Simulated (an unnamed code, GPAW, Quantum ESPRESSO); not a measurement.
# GaP: valence-band photoemission, part 8 of 9

What would valence photoemission of GaP look like, and what sets its shape?

unnamed code, Quantum ESPRESSO 7.5 and GPAW 26.7.0; DFT, PBEsol, plane-wave PAW, default files, scalar-relativistic (the session's first sound run).

So far, gap on the path (eV): step 2 (the base run, PBEsol) 1.47; step 3 (with spin–orbit coupling, PBEsol spin-orbit) 1.44; step 4 (with LDA) 1.44; step 8 (Quantum ESPRESSO: bands) 1.47; step 9 (GPAW, plane waves, PBEsol, GPAW) 1.49.

**10. GPAW with atomic orbitals**

This step: DFT, PBEsol, PAW datasets of GPAW, numerical atomic orbitals (LCAO), scalar-relativistic (GPAW 26.7.0).

An atomic-orbital basis pays off in large cells; this run shows what it costs in accuracy.

Contents of run.py:

```python
import json
import numpy as np
from ase import Atoms
from ase.parallel import paropen
from gpaw import GPAW, PW, FermiDirac, Mixer, MixerDif, setup_paths

setup_paths.insert(0, '.')
atoms = Atoms(['Ga', 'P'],
              cell=[[0.0, 2.72525, 2.72525], [2.72525, 0.0, 2.72525], [2.72525, 2.72525, 0.0]],
              scaled_positions=[[0.0, 0.0, 0.0], [0.75, 0.75, 0.75]],
              pbc=(True, True, True))
params = dict(mode='lcao',
              xc='PBEsol',
              kpts={'size': (10, 10, 10), 'gamma': True},
              occupations=FermiDirac(0.02),
              nbands=-8,
              maxiter=200,
              txt='gs.txt',
              basis='dzp',
              h=0.2)
atoms.calc = calc = GPAW(**params)
atoms.get_potential_energy()
ef = calc.get_fermi_level()
nk, ns = len(calc.get_ibz_k_points()), calc.get_number_of_spins()
out = dict(free=atoms.get_potential_energy(force_consistent=True), ef=ef, nel=calc.get_number_of_electrons(), cell=atoms.cell[:], frac=atoms.get_scaled_positions(wrap=False),
           eig=[[calc.get_eigenvalues(k, s) for k in range(nk)] for s in range(ns)], forces=atoms.get_forces(apply_constraint=False))
dense = calc.fixed_density(kpts={'size': (14, 14, 14), 'gamma': True}, txt='dos.txt')
out['eig_dense'] = [[dense.get_eigenvalues(k, s) for k in range(len(dense.get_ibz_k_points()))] for s in range(ns)]
dos = dense.dos(shift_fermi_level=False)
e = ef + np.arange(-36, 12, 0.05)
out['e'], out['dos'] = e - ef, dos.raw_dos(e, width=0.1)
kpts = [[0.0, 0.0, 0.0], [-0.033333, -0.033333, 0.0], [-0.066667, -0.066667, 0.0], [-0.1, -0.1, 0.0], ..., [-0.5, -0.5, 0.0]]  # list cut here
bands = calc.fixed_density(kpts=kpts, symmetry='off', txt='bands.txt')
out['band_e'] = [[bands.get_eigenvalues(k, s) for k in range(len(kpts))] for s in range(ns)]
with paropen('out.json', 'w') as f:
    json.dump(out, f, default=lambda a: a.tolist())
```

Run with:

```console
$ gpaw-setup -f PBEsol Ga > setup.log
$ gpaw-setup -f PBEsol P > setup.log
$ OMP_NUM_THREADS=1 mpirun -n 2 gpaw python run.py > run.log
```

The program printed:

```text
__  _  _
 | _ |_)|_||  |
 |__||  | ||/\| - 26.7.0

units:  Angstrom and eV
cores:  2
OpenMP: True

Versions:

Paths:

Git-hashes:

OMP_NUM_THREADS: 1

Environment variables:
  GPAW_CPUPY:          False
  GPAW_DEBUG:          False
  GPAW_MPI_BACKEND:    cgpaw
  GPAW_MPI_OPTIONS:    None
  GPAW_NO_C_EXTENSION: False
  GPAW_NO_GPU_MPI:     False
  GPAW_TRACE:          False
  GPAW_USE_GPUS:       False

Input parameters:
  mode=LCAO(),
  basis={'default': 'dzp'},
  h=0.2,
  kpts=MonkhorstPack(size=(10, 10, 10), gamma=True),
  maxiter=200,
  nbands=-8,
  occupations=Occupations(name='fermi-dirac', width=0.02, fixmagmom=False),
  xc=XC(name='PBEsol')

                    P

       Ga

Atoms  # Å, Bohr magnetons
|   | symbol |        x |        y |        z |    initial magnetic moments |
|---|--------|----------|----------|----------|-----------------------------|
| 0 |     Ga | 0.000000 | 0.000000 | 0.000000 | ( 0.0000,  0.0000,  0.0000) |
| 1 |      P | 4.087875 | 4.087875 | 4.087875 | ( 0.0000,  0.0000,  0.0000) |

Unit cell  # Å
| periodic |        x |        y |        z |  lengths |    angles |
|----------|----------|----------|----------|----------|-----------|
|      yes | 0.000000 | 2.725250 | 2.725250 | 3.854086 | 60.000000 |
|      yes | 2.725250 | 0.000000 | 2.725250 | 3.854086 | 60.000000 |
|      yes | 2.725250 | 2.725250 | 0.000000 | 3.854086 | 60.000000 |

Number of symmetries: 24
Symmetry operations  # r_c * U_cc + t_c -> r_c
|    | kind |            matrix            |
|----|------|------------------------------|
|  0 |  E   |  1, 0, 0,  0, 1, 0,  0, 0, 1 |
|  1 |  σ   |  1, 0, 0,  0, 0, 1,  0, 1, 0 |
|  2 |  σ   |  1, 0,-1,  0, 1,-1,  0, 0,-1 |
|  3 |  C3  |  1, 0,-1,  0, 0,-1,  0, 1,-1 |
|  4 |  C3  |  1,-1, 0,  0,-1, 1,  0,-1, 0 |
|  5 |  σ   |  1,-1, 0,  0,-1, 0,  0,-1, 1 |
|  6 |  σ   |  0, 1, 0,  1, 0, 0,  0, 0, 1 |
|  7 |  C3  |  0, 1, 0,  0, 0, 1,  1, 0, 0 |
|  8 |  C2  |  0, 1,-1,  1, 0,-1,  0, 0,-1 |
|  9 |  S4  |  0, 1,-1,  0, 0,-1,  1, 0,-1 |
| 10 |  C3  |  0, 0, 1,  1, 0, 0,  0, 1, 0 |
| 11 |  σ   |  0, 0, 1,  0, 1, 0,  1, 0, 0 |
| 12 |  S4  |  0, 0,-1,  1, 0,-1,  0, 1,-1 |
| 13 |  C3  |  0, 0,-1,  0, 1,-1,  1, 0,-1 |
| 14 |  S4  |  0,-1, 1,  1,-1, 0,  0,-1, 0 |
| 15 |  C2  |  0,-1, 1,  0,-1, 0,  1,-1, 0 |
| 16 |  C3  |  0,-1, 0,  1,-1, 0,  0,-1, 1 |
| 17 |  S4  |  0,-1, 0,  0,-1, 1,  1,-1, 0 |
| 18 |  S4  | -1, 1, 0, -1, 0, 1, -1, 0, 0 |
| 19 |  C3  | -1, 1, 0, -1, 0, 0, -1, 0, 1 |
| 20 |  C3  | -1, 0, 1, -1, 1, 0, -1, 0, 0 |
| 21 |  S4  | -1, 0, 1, -1, 0, 0, -1, 1, 0 |
| 22 |  σ   | -1, 0, 0, -1, 1, 0, -1, 0, 1 |
| 23 |  C2  | -1, 0, 0, -1, 0, 1, -1, 1, 0 |

BZ-sampling:
  Number of BZ points: 1000
  Number of IBZ points: 47

  Monkhorst-Pack size: [10, 10, 10]
  Monkhorst-Pack shift: [0.05, 0.05, 0.05]

K-points  # in reciprocal-cell coordinates
|     |                                coordinates |     weight |
|-----|--------------------------------------------|------------|
|   0 | (  0.00000000,   0.00000000,   0.00000000) | 0.00100000 |
|   1 | (  0.10000000,   0.10000000,   0.00000000) | 0.00600000 |
|   2 | (  0.10000000,   0.10000000,   0.10000000) | 0.00800000 |
|   3 | (  0.20000000,   0.10000000,   0.10000000) | 0.01200000 |
|   4 | (  0.20000000,   0.20000000,   0.00000000) | 0.00600000 |
|   5 | (  0.20000000,   0.20000000,   0.10000000) | 0.02400000 |
|   6 | (  0.20000000,   0.20000000,   0.20000000) | 0.00800000 |
|   7 | (  0.30000000,   0.20000000,   0.10000000) | 0.02400000 |
|   8 | (  0.30000000,   0.20000000,   0.20000000) | 0.02400000 |
|   9 | (  0.30000000,   0.30000000,   0.00000000) | 0.00600000 |
| ... |                                            |            |
|  46 | (  0.50000000,   0.50000000,   0.50000000) | 0.00400000 |

basis functions: 26
Spin-components: 1 (collinear spins)
Bands:           12
Projectors:      10
Spin-degeneracy: 2
Datatype:        <class 'complex'>

  Storage: CPU
  Wave functions: 234_624 bytes (117_312 per core)

Parallelization:
  kpt:    2
  domain: 1
  band:   1

Density:
  Valence electrons: 8.0
  Components: 1
  Grid points: [16 16 16]
  Charge: 0.0  # |e|

Potential:
  Grid points: [16 16 16]

species:
  Ga:
    name:    Gallium
    Z:       31.0
    valence: 3
    core:    28
    charge:  0.0  # [|e|]
    compensation charges:
      type: gauss
      rc: 0.37  # [Å]
      lmax: 2
    cutoffs:
      filter: 2.06  # [Å]
      core: 4.17  # [Å]
    projectors
    | kind |    occ | energy [eV] | rcut [Å] |
    |------|--------|-------------|----------|
    |   4s |  2.000 |      -8.959 |    1.164 |
    |   4p |  1.000 |      -2.572 |    1.164 |
    |    s |        |      18.252 |    1.164 |
    |    p |        |      24.640 |    1.164 |
    |    d |        |       0.000 |    1.164 |

    LCAO basis set for Ga:
      Name: dzp
      File: Ga.dzp.basis.gz
      Number of radial functions: 5
      Number of spherical harmonics: 13
        l=0, rc=7.2656 Bohr: 4s-sz confined orbital
        l=1, rc=10.3438 Bohr: 4p-sz confined orbital
        l=0, rc=4.1406 Bohr: 4s-dz split-valence wave
        l=1, rc=6.0938 Bohr: 4p-dz split-valence wave
        l=2, rc=10.3438 Bohr: d-type Gaussian polarization
      Number of RI-basis functions 0

  P:
    name:    Phosphorus
    Z:       15.0
    valence: 5
    core:    10
    charge:  0.0  # [|e|]
    compensation charges:
      type: gauss
      rc: 0.30  # [Å]
      lmax: 2
    cutoffs:
      filter: 1.69  # [Å]
      core: 1.81  # [Å]
    projectors
    | kind |    occ | energy [eV] | rcut [Å] |
    |------|--------|-------------|----------|
    |   3s |  2.000 |     -13.916 |    0.953 |
    |   3p |  3.000 |      -5.479 |    0.953 |
    |    s |        |      13.296 |    0.953 |
    |    p |        |      21.732 |    0.953 |
    |    d |        |       0.000 |    0.953 |

    LCAO basis set for P:
      Name: dzp
      File: P.dzp.basis.gz
      Number of radial functions: 5
      Number of spherical harmonics: 13
        l=0, rc=6.0938 Bohr: 3s-sz confined orbital
        l=1, rc=7.7031 Bohr: 3p-sz confined orbital
        l=0, rc=3.4375 Bohr: 3s-dz split-valence wave
        l=1, rc=4.4688 Bohr: 3p-dz split-valence wave
        l=2, rc=7.7031 Bohr: d-type Gaussian polarization
      Number of RI-basis functions 0

Reference energy: -62131.327136  # eV

eigensolver:
  <gpaw.new.lcao.eigensolver.LCAOEigensolver object at 0x5574ab7b5640>
density mixing:
  MSR1-Mixer
  Pratt-step length: 0.05
  Maximum mixing coefficient: 0.75
  Old densities: 10
  SVD Regularization: 0.005
  Good broyden scale: 1.0
  Trust region scale: 1.0
[...]
|  3 |  C3  |  1, 0,-1,  0, 0,-1,  0, 1,-1 |
|  4 |  C3  |  1,-1, 0,  0,-1, 1,  0,-1, 0 |
|  5 |  σ   |  1,-1, 0,  0,-1, 0,  0,-1, 1 |
|  6 |  σ   |  0, 1, 0,  1, 0, 0,  0, 0, 1 |
|  7 |  C3  |  0, 1, 0,  0, 0, 1,  1, 0, 0 |
|  8 |  C2  |  0, 1,-1,  1, 0,-1,  0, 0,-1 |
|  9 |  S4  |  0, 1,-1,  0, 0,-1,  1, 0,-1 |
| 10 |  C3  |  0, 0, 1,  1, 0, 0,  0, 1, 0 |
| 11 |  σ   |  0, 0, 1,  0, 1, 0,  1, 0, 0 |
| 12 |  S4  |  0, 0,-1,  1, 0,-1,  0, 1,-1 |
| 13 |  C3  |  0, 0,-1,  0, 1,-1,  1, 0,-1 |
| 14 |  S4  |  0,-1, 1,  1,-1, 0,  0,-1, 0 |
| 15 |  C2  |  0,-1, 1,  0,-1, 0,  1,-1, 0 |
| 16 |  C3  |  0,-1, 0,  1,-1, 0,  0,-1, 1 |
| 17 |  S4  |  0,-1, 0,  0,-1, 1,  1,-1, 0 |
| 18 |  S4  | -1, 1, 0, -1, 0, 1, -1, 0, 0 |
| 19 |  C3  | -1, 1, 0, -1, 0, 0, -1, 0, 1 |
| 20 |  C3  | -1, 0, 1, -1, 1, 0, -1, 0, 0 |
| 21 |  S4  | -1, 0, 1, -1, 0, 0, -1, 1, 0 |
| 22 |  σ   | -1, 0, 0, -1, 1, 0, -1, 0, 1 |
| 23 |  C2  | -1, 0, 0, -1, 0, 1, -1, 1, 0 |

BZ-sampling:
  Number of BZ points: 1000
  Number of IBZ points: 47

  Monkhorst-Pack size: [10, 10, 10]
  Monkhorst-Pack shift: [0.05, 0.05, 0.05]

K-points  # in reciprocal-cell coordinates
|     |                                coordinates |     weight |
|-----|--------------------------------------------|------------|
|   0 | (  0.00000000,   0.00000000,   0.00000000) | 0.00100000 |
|   1 | (  0.10000000,   0.10000000,   0.00000000) | 0.00600000 |
|   2 | (  0.10000000,   0.10000000,   0.10000000) | 0.00800000 |
|   3 | (  0.20000000,   0.10000000,   0.10000000) | 0.01200000 |
|   4 | (  0.20000000,   0.20000000,   0.00000000) | 0.00600000 |
|   5 | (  0.20000000,   0.20000000,   0.10000000) | 0.02400000 |
|   6 | (  0.20000000,   0.20000000,   0.20000000) | 0.00800000 |
|   7 | (  0.30000000,   0.20000000,   0.10000000) | 0.02400000 |
|   8 | (  0.30000000,   0.20000000,   0.20000000) | 0.02400000 |
|   9 | (  0.30000000,   0.30000000,   0.00000000) | 0.00600000 |
| ... |                                            |            |
|  46 | (  0.50000000,   0.50000000,   0.50000000) | 0.00400000 |

basis functions: 26
Spin-components: 1 (collinear spins)
Bands:           12
Projectors:      10
Spin-degeneracy: 2
Datatype:        <class 'complex'>

  Storage: CPU
  Wave functions: 234_624 bytes (117_312 per core)

Parallelization:
  kpt:    2
  domain: 1
  band:   1

Density:
  Valence electrons: 8.0
  Components: 1
  Grid points: [16 16 16]
  Charge: 0.0  # |e|

Potential:
  Grid points: [16 16 16]

species:
  Ga:
    name:    Gallium
    Z:       31.0
    valence: 3
    core:    28
    charge:  0.0  # [|e|]
    compensation charges:
      type: gauss
      rc: 0.37  # [Å]
      lmax: 2
    cutoffs:
      filter: 2.06  # [Å]
      core: 4.17  # [Å]
    projectors
    | kind |    occ | energy [eV] | rcut [Å] |
    |------|--------|-------------|----------|
    |   4s |  2.000 |      -8.959 |    1.164 |
    |   4p |  1.000 |      -2.572 |    1.164 |
    |    s |        |      18.252 |    1.164 |
    |    p |        |      24.640 |    1.164 |
    |    d |        |       0.000 |    1.164 |

    LCAO basis set for Ga:
      Name: dzp
      File: Ga.dzp.basis.gz
      Number of radial functions: 5
      Number of spherical harmonics: 13
        l=0, rc=7.2656 Bohr: 4s-sz confined orbital
        l=1, rc=10.3438 Bohr: 4p-sz confined orbital
        l=0, rc=4.1406 Bohr: 4s-dz split-valence wave
        l=1, rc=6.0938 Bohr: 4p-dz split-valence wave
        l=2, rc=10.3438 Bohr: d-type Gaussian polarization
      Number of RI-basis functions 0

  P:
    name:    Phosphorus
    Z:       15.0
    valence: 5
    core:    10
    charge:  0.0  # [|e|]
    compensation charges:
      type: gauss
      rc: 0.30  # [Å]
      lmax: 2
    cutoffs:
      filter: 1.69  # [Å]
      core: 1.81  # [Å]
    projectors
    | kind |    occ | energy [eV] | rcut [Å] |
    |------|--------|-------------|----------|
    |   3s |  2.000 |     -13.916 |    0.953 |
    |   3p |  3.000 |      -5.479 |    0.953 |
    |    s |        |      13.296 |    0.953 |
    |    p |        |      21.732 |    0.953 |
    |    d |        |       0.000 |    0.953 |

    LCAO basis set for P:
      Name: dzp
      File: P.dzp.basis.gz
      Number of radial functions: 5
      Number of spherical harmonics: 13
        l=0, rc=6.0938 Bohr: 3s-sz confined orbital
        l=1, rc=7.7031 Bohr: 3p-sz confined orbital
        l=0, rc=3.4375 Bohr: 3s-dz split-valence wave
        l=1, rc=4.4688 Bohr: 3p-dz split-valence wave
        l=2, rc=7.7031 Bohr: d-type Gaussian polarization
      Number of RI-basis functions 0

Reference energy: -62131.327136  # eV

eigensolver:
  <gpaw.new.lcao.eigensolver.LCAOEigensolver object at 0x5574ab794590>
density mixing:
  MSR1-Mixer
  Pratt-step length: 0.05
  Maximum mixing coefficient: 0.75
  Old densities: 10
  SVD Regularization: 0.005
  Good broyden scale: 1.0
  Trust region scale: 1.0
  Backstep threshold: 4.0
  History deletion threshold: 6.0
  Fourier metric: weight=20.0, sigma=0.015

occupation numbers:
  Fermi-Dirac:
    width: 0.0200  # eV

FastPoissonSolver using
    Stencil: 12*3+1=37 point O(h^6) finite-difference Laplacian
    FFT axes: [np.int64(0), np.int64(1), np.int64(2)]
    FST axes: []

xc functional:
  name: PBEsol with 2 nearest neighbor stencil
interpolation: tri-quintic # 5. degree polynomial

convergence criteria:
- Maximum [total energy] change in last 3 cyles: 0.0005 eV / valence electron
- Maximum integral of absolute [dens]ity change: 0.0001 electrons / valence electron
- Maximum integral of absolute [eigenst]ate change: 4e-08 eV^2 / valence electron
maximum number of iterations: 200

SCF iterations
|iter     |      energy | eigst |  dens |
|---------|-------------|-------|-------|
|iter:   1|   -9.613044 |      c|       |
|iter:   2|   -9.598468 |      c| -0.96 |
|iter:   3|   -9.541878 |      c| -0.99 |
|iter:   4|   -9.541975 |      c| -1.62 |
|iter:   5|   -9.541923c|      c| -2.21 |
|iter:   6|   -9.541922c|      c| -3.46 |
|iter:   7|   -9.541922c|      c| -4.19c|

Converged in 7 steps
Energy contributions relative to reference atoms: (reference = -62131.327136)

Energy contributions:
  Kinetic:          29.120249
  Coulomb:         -25.802367
  Zero:              0.062065
  External:          0.000000
  Xc:              -12.921870
  Entropy:          -0.000000
  Spinorbit:         0.000000
  ----------------------------
  Free energy:      -9.541922
  Extrapolated:     -9.541922

dipole moment: (-10.721556, -10.721556, -10.721556)  # |e|*Ang

Fermi level: 5.462
Eigenvalues  # (at kpt = [0.000, 0.000, 0.000])
| band index |      eig [eV] | occ [0-2] |
|------------|---------------|-----------|
|          0 |        -7.638 |     2.000 |
|          1 |         4.894 |     2.000 |
|          2 |         4.895 |     2.000 |
|          3 |         4.895 |     2.000 |
|          4 |         6.711 |     0.000 |
|          5 |         8.942 |     0.000 |
|          6 |         8.943 |     0.000 |
|          7 |         8.943 |     0.000 |
|          8 |        14.702 |     0.000 |
|          9 |        15.228 |     0.000 |
|         10 |        15.228 |     0.000 |
|         11 |        22.228 |     0.000 |

Gap: 1.572 eV
Transition (v -> c):
  (s=0, k=0, n=3, [0.00, 0.00, 0.00]) -> (s=0, k=24, n=4, [0.40, 0.40, 0.00])
Direct/indirect transitions are different
Direct gap: 1.816 eV
Transition at: (s=0, k=0, n=3, [0.00, 0.00, 0.00])

Forces  # eV/Ang
|        x |        y |        z |
|----------|----------|----------|
| -0.00000 | -0.00000 | -0.00000 |  # Ga   0
| -0.00000 |  0.00000 |  0.00000 |  # P    1


Max RSS: 218.230  # MiB
```

This step gave:

```
free energy                  : -9.542 eV
Fermi energy                 : 5.462 eV
gap on the path              : 1.555 eV
least direct gap on the path : 1.816 eV
gap from the DOS mesh        : 1.555 eV
```

The electronic bands at the labelled points (eV, zero at the valence-band maximum; v1 is the highest filled band, c1 the lowest empty one):

| point | v4 | v3 | v2 | v1 | c1 | c2 | c3 | c4 |
| --- | --- | --- | --- | --- | --- | --- | --- | --- |
| Γ | -12.53 | 0.00 | 0.00 | 0.00 | 1.82 | 4.05 | 4.05 | 4.05 |
| 0.47 of the way | -11.67 | -3.43 | -1.59 | -1.59 | 2.31 | 4.10 | 6.66 | 6.66 |
| X | -9.67 | -6.81 | -2.72 | -2.72 | 1.59 | 1.90 | 10.83 | 10.83 |
| 0.47 of the way | -9.66 | -6.76 | -3.24 | -2.62 | 1.82 | 2.69 | 9.83 | 10.17 |
| U | -9.72 | -6.59 | -4.02 | -2.29 | 2.19 | 4.92 | 8.40 | 8.66 |
| jump to K | -9.72 | -6.59 | -4.02 | -2.29 | 2.19 | 4.92 | 8.40 | 8.66 |
| 0.47 of the way | -11.32 | -4.56 | -2.71 | -0.78 | 3.35 | 5.23 | 5.27 | 6.03 |
| Γ | -12.53 | 0.00 | 0.00 | 0.00 | 1.82 | 4.05 | 4.05 | 4.05 |
| 0.47 of the way | -11.89 | -3.64 | -0.62 | -0.62 | 2.23 | 4.87 | 4.87 | 6.13 |
| L | -10.57 | -6.70 | -1.14 | -1.14 | 1.67 | 5.01 | 5.01 | 9.52 |
| 0.47 of the way | -10.22 | -6.49 | -3.11 | -1.87 | 3.41 | 4.42 | 6.66 | 8.07 |
| W | -9.59 | -6.58 | -3.66 | -3.49 | 4.76 | 5.05 | 6.17 | 6.28 |
| 0.53 of the way | -9.64 | -6.72 | -3.18 | -3.11 | 2.62 | 2.90 | 8.82 | 9.14 |
| X | -9.67 | -6.81 | -2.72 | -2.72 | 1.59 | 1.90 | 10.83 | 10.83 |

The electronic bands as a text plot (rows in eV, shown from -8.0 to 4.0 only):

```
    3.8 |+++ + +                     ++               ++    +
    3.3 |   +   ++      +     +++++                  +       +
    2.8 |  + +    +    +   +++     ++               +        ++
    2.3 | +   ++   +     ++          +  +++++      +          ++
    1.8 |+      +++++++++             ++     ++++++            ++
    1.3 |
    0.8 |
    0.3 |
   -0.2 |***                     **********
   -0.7 | * *                   *  ***  *  ****
   -1.2 |  * *               ***  *      *     ******
   -1.7 |   * **           **    *  *              * *
   -2.2 |    *  ***      **        *      *         * **
   -2.7 |          ******       * *                  *  *      **
   -3.2 |     *        *      ** *         *          *  * ****
   -3.7 |               **   *              *          ******
   -4.2 |      *          ***
   -4.7 |       *               *            *
   -5.2 |        *            **              *
   -5.7 |         *          *
   -6.2 |          *      ***                  **     ***
   -6.7 |           ******                       *****   ********
   -7.2 |
   -7.7 |
         Γ           X  U|K            Γ         L        W     X
```

The DOS has structure finer than the step of the table below, so its rows give means over 0.5 eV, whole bins alone (the curve runs from -13.6 to 7.97 eV). Peaks (eV: height): -6.43: 2.36, -2.53: 1.67, -2.13: 1.89, 3.07: 1.91, 4.67: 2.36, 5.47: 1.66, 6.17: 1.62.

DOS against E, zero at the valence-band maximum; means over each step:

E (eV), DOS (states/eV/cell) and a bar:
```
    -13.0       0.00 
    -12.5       0.08 ##
    -12.0       0.30 ######
    -11.5       0.44 ########
    -11.0       0.65 ############
    -10.5       1.07 ####################
    -10.0       1.11 #####################
     -9.5       0.35 #######
     -9.0       0.00 
     -8.5       0.00 
     -8.0       0.00 
     -7.5       0.00 
     -7.0       0.05 #
     -6.5       1.51 #############################
     -6.0       0.81 ###############
     -5.5       0.48 #########
     -5.0       0.34 ######
     -4.5       0.23 ####
     -4.0       0.73 ##############
     -3.5       1.09 #####################
     -3.0       1.16 ######################
     -2.5       1.45 ###########################
     -2.0       1.40 ##########################
     -1.5       1.33 #########################
     -1.0       0.90 #################
     -0.5       0.42 ########
      0.0       0.08 ##
      0.5       0.00 
      1.0       0.00 
      1.5       0.07 #
      2.0       0.53 ##########
      2.5       1.13 #####################
      3.0       1.58 ##############################
      3.5       0.99 ###################
      4.0       0.79 ###############
      4.5       1.59 ##############################
      5.0       1.31 #########################
      5.5       1.35 #########################
      6.0       1.32 #########################
      6.5       1.17 ######################
      7.0       0.98 ###################
      7.5       0.63 ############
```

(Part 8 of 9 ends here.)

[Logs are printed without paths, hosts, clocks, repeated set-up lines and the standing remarks that a program may print on its own settings, such as how far it seeks lower states.]

[Hosts, paths, dates, database ids (printed as entryN), source tags and the programs' standing remarks are cut or masked in the printed files.]

[Maps of the electrostatic potential energy from the unnamed code leave out the sawtooth potential of an applied field or a dipole correction, so their vacuum need not be flat; work functions include it.]

[Peak lists hold at most the 14 tallest peaks of each spectrum; further lines can be left out.]
